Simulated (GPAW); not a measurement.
# Cu3N (Pm-3m): G0W0 on several meshes in GPAW

How does the mesh move the gap of Cu3N (Pm-3m)?

Calculated with GPAW 26.7.0; PBE and many-body steps on it, plane waves.

Report form: the programs' logs are mostly left out.

The database entry behind the starting cell differs from later determinations by our own check (0.1 to 0.3 % short, probably kX units), so it need not match the best structure at ambient conditions.

### Step 1. Set-up

The structure is cubic, space group Pm-3m (No. 221). Conventional cell: a = 3.807 Å, b = 3.807 Å, c = 3.807 Å, α = 90.00°, β = 90.00°, γ = 90.00°. Cu has 2 N at 1.90 Å nearest. Nearest to N lie 6 Cu at 1.90 Å. Farther neighbours and most contacts between anions are not listed.

Coordinates:

```cif
data_structure
_symmetry_space_group_name_H-M 'Pm-3m'
_symmetry_Int_Tables_number 221
_cell_length_a 3.8070
_cell_length_b 3.8070
_cell_length_c 3.8070
_cell_angle_alpha 90.000
_cell_angle_beta 90.000
_cell_angle_gamma 90.000
_cell_volume 55.18
loop_
_atom_site_label
_atom_site_type_symbol
_atom_site_symmetry_multiplicity
_atom_site_Wyckoff_symbol
_atom_site_fract_x
_atom_site_fract_y
_atom_site_fract_z
_atom_site_occupancy
Cu1 Cu 3 d 0.50000 0.00000 0.00000 1
N1 N 1 a 0.00000 0.00000 0.00000 1
```

The cell and positions come from the Crystallography Open Database and are kept as given unless a step says otherwise.

### Step 2. Empty states on the mesh, 4×4×4 mesh, 830 bands

This step: GPAW 26.7.0; DFT, PBE, plane waves, PAW.

The sums over transitions need many empty states on a uniform mesh; this step solves for them.

run.py reads:

```python
import json
import numpy as np
from gpaw.mpi import world
from gpaw import GPAW

calc = GPAW('gs.gpw').fixed_density(kpts={'size': (4, 4, 4), 'gamma': True},
    parallel={'domain': 1, 'band': 1},
    txt='nscf.txt')
calc.diagonalize_full_hamiltonian(nbands=830)
calc.write('full.gpw', mode='all')
res = {}
kpts = calc.get_ibz_k_points()
res['kpts'] = kpts
res['eigenvalues'] = [calc.get_eigenvalues(kpt=k) for k in range(len(kpts))]
res['n_electrons'] = calc.get_number_of_electrons()

if world.rank == 0:
    with open('result.json', 'w') as f:
        json.dump(res, f, default=lambda x: x.tolist())
```

The run is started by

```
$ mpirun -n 4 gpaw python run.py
```

The job ended after 18 s (4 MPI ranks of Intel Xeon Platinum 8559C (Emerald Rapids), shared host; peak memory 1.9 GiB; 71 s of CPU time).

Numbers from this step:

```
gap                                                           : 0.1697 eV
k of the valence top                                          : 0.5, 0.5, 0.5
k of the conduction bottom                                    : 0.5, 0.5, 0
least direct gap                                              : 0.7034 eV
k points computed                                             : 10
lowest point of the top converged band, above the valence top : 331.2457 eV
```

On this mesh the gap is 0.170 eV.

### Step 3. 4×4×4

Now the one-shot GW correction: screening in the RPA, then the self-energy of the levels asked for.

This step: G0W0 on PBE, plane waves, PAW.

run.py reads:

```python
import json
import numpy as np
from gpaw.mpi import world
from gpaw.response.g0w0 import G0W0

gw = G0W0('full.gpw',
    filename='gw',
    kpts=[0, 7, 8, 9],
    bands=(17, 21),
    ecut=105,
    nbands=134,
    integrate_gamma='WS',
    ppa=True)
gw.calculate()
res = {mode: {k: v for k, v in r.items() if k != 'sigma_eskwn'}
       for mode, r in gw.all_results.items()}

if world.rank == 0:
    with open('result.json', 'w') as f:
        json.dump(res, f, default=lambda x: x.tolist())
```

The run is started by

```
$ mpirun -n 4 gpaw python run.py
```

Elapsed: 54 s, on 4 MPI ranks; peak memory 1.6 GiB; 3.6 min of CPU time.

Numbers from this step:

```yaml
g0w0_gap_on_the_mesh: 0.1313 eV
least_direct_g0w0_gap_on_the_computed_points: 0.6863 eV
z_at_the_valence_top: 0.7267
z_at_the_conduction_bottom: 0.7832
starting_gap_on_the_mesh: 0.1697 eV
k_of_the_valence_top: 0.5, 0.5, 0.5
k_of_the_conduction_bottom: 0.5, 0.5, 0
```

The gap on the mesh goes from 0.17 eV to 0.13 eV, a correction of −0.04 eV.

### Step 4. Empty states on the mesh, 6×6×6 mesh, 144 bands

This step: DFT, PBE, plane waves, PAW.

run.py reads:

```python
import json
import numpy as np
from gpaw.mpi import world
from gpaw import GPAW

calc = GPAW('gs.gpw').fixed_density(kpts={'size': (6, 6, 6), 'gamma': True},
    parallel={'domain': 1, 'band': 1},
    txt='nscf.txt')
calc.diagonalize_full_hamiltonian(nbands=144)
calc.write('full.gpw', mode='all')
res = {}
kpts = calc.get_ibz_k_points()
res['kpts'] = kpts
res['eigenvalues'] = [calc.get_eigenvalues(kpt=k) for k in range(len(kpts))]
res['n_electrons'] = calc.get_number_of_electrons()

if world.rank == 0:
    with open('result.json', 'w') as f:
        json.dump(res, f, default=lambda x: x.tolist())
```

The run is started by

```
$ mpirun -n 4 gpaw python run.py
```

It took 22 s on 4 MPI ranks; peak memory 1.9 GiB.

Numbers from this step:

```
gap                                                           : 0.1697 eV
k of the valence top                                          : 0.5, 0.5, 0.5
k of the conduction bottom                                    : 0.5, 0.5, 0
least direct gap                                              : 0.7155 eV
k points computed                                             : 20
lowest point of the top converged band, above the valence top : 85.6217 eV
```

On this mesh the gap is 0.170 eV.

### Step 5. 6×6×6

This step: G0W0 on PBE, plane waves, PAW.

run.py reads:

```python
import json
import numpy as np
from gpaw.mpi import world
from gpaw.response.g0w0 import G0W0

gw = G0W0('full.gpw',
    filename='gw',
    kpts=[0, 16, 18, 19],
    bands=(17, 21),
    ecut=105,
    nbands=134,
    integrate_gamma='WS',
    ppa=True)
gw.calculate()
res = {mode: {k: v for k, v in r.items() if k != 'sigma_eskwn'}
       for mode, r in gw.all_results.items()}

if world.rank == 0:
    with open('result.json', 'w') as f:
        json.dump(res, f, default=lambda x: x.tolist())
```

The run is started by

```
$ mpirun -n 4 gpaw python run.py
```

Wall time 3.6 min (4 MPI ranks); peak memory 2.2 GiB.

Numbers from this step:

```
G0W0 gap on the mesh                         : 0.1297 eV
least direct G0W0 gap on the computed points : 0.7036 eV
Z at the valence top                         : 0.7280
Z at the conduction bottom                   : 0.7856
starting gap on the mesh                     : 0.1697 eV
k of the valence top                         : 0.5, 0.5, 0.5
k of the conduction bottom                   : 0.5, 0.5, 0
```

Against G0W0 in GPAW (4×4×4 mesh, 134 bands, screening to 105 eV, Godby-Needs plasmon pole), the gap moves by −0.002 eV.

### Step 6. Side by side

Times are wall times on 4 MPI ranks of Intel Xeon Platinum 8559C (Emerald Rapids), shared host, good to a factor of about two.

```csv
run,mesh,bands,screening cutoff (eV),DFT gap (eV),gap on the mesh (eV),direct (eV),time
4×4×4,4×4×4,134,105,0.170,0.131,0.686,54 s
6×6×6,6×6×6,134,105,0.170,0.130,0.704,3.6 min
```

### Step 7. Results

| Property | Result |
| --- | --- |
| 4×4×4 | 0.131 eV |
| 6×6×6 | 0.130 eV |
| known limits | not at the basis limit; d shell near the gap, gap tends to lie low; coarse k mesh |

6×6×6: −0.002 eV against 4×4×4. Bands and cutoff are finite, so the gap is not at the basis limit. The miss can reach some tenths of an eV and take either sign; the mesh is an error of its own. These stock PAW sets were not made for GW. The 4×4×4 mesh is coarse for this cell, which bears on the long-range parts of exchange and screening. A d shell, filled or nearly so, lies near the gap. One-shot GW converges very slowly in bands there, not always from below, and on a semilocal start the gap tends to come out low; starts rich in exact exchange can overshoot instead.

[Paths, hosts, dates, memory and timing lines, banners, echoed tables and standing remarks are left out of the program output.]

[Logs are printed without paths, hosts, clocks, repeated set-up lines and the standing remarks that a program may print on its own settings, such as how far it seeks lower states.]

[Runs of the session that timed out or met a known fault of the program may be left out.]

[Hosts, paths, dates, database ids (printed as entryN), source tags and the programs' standing remarks are cut or masked in the printed files.]
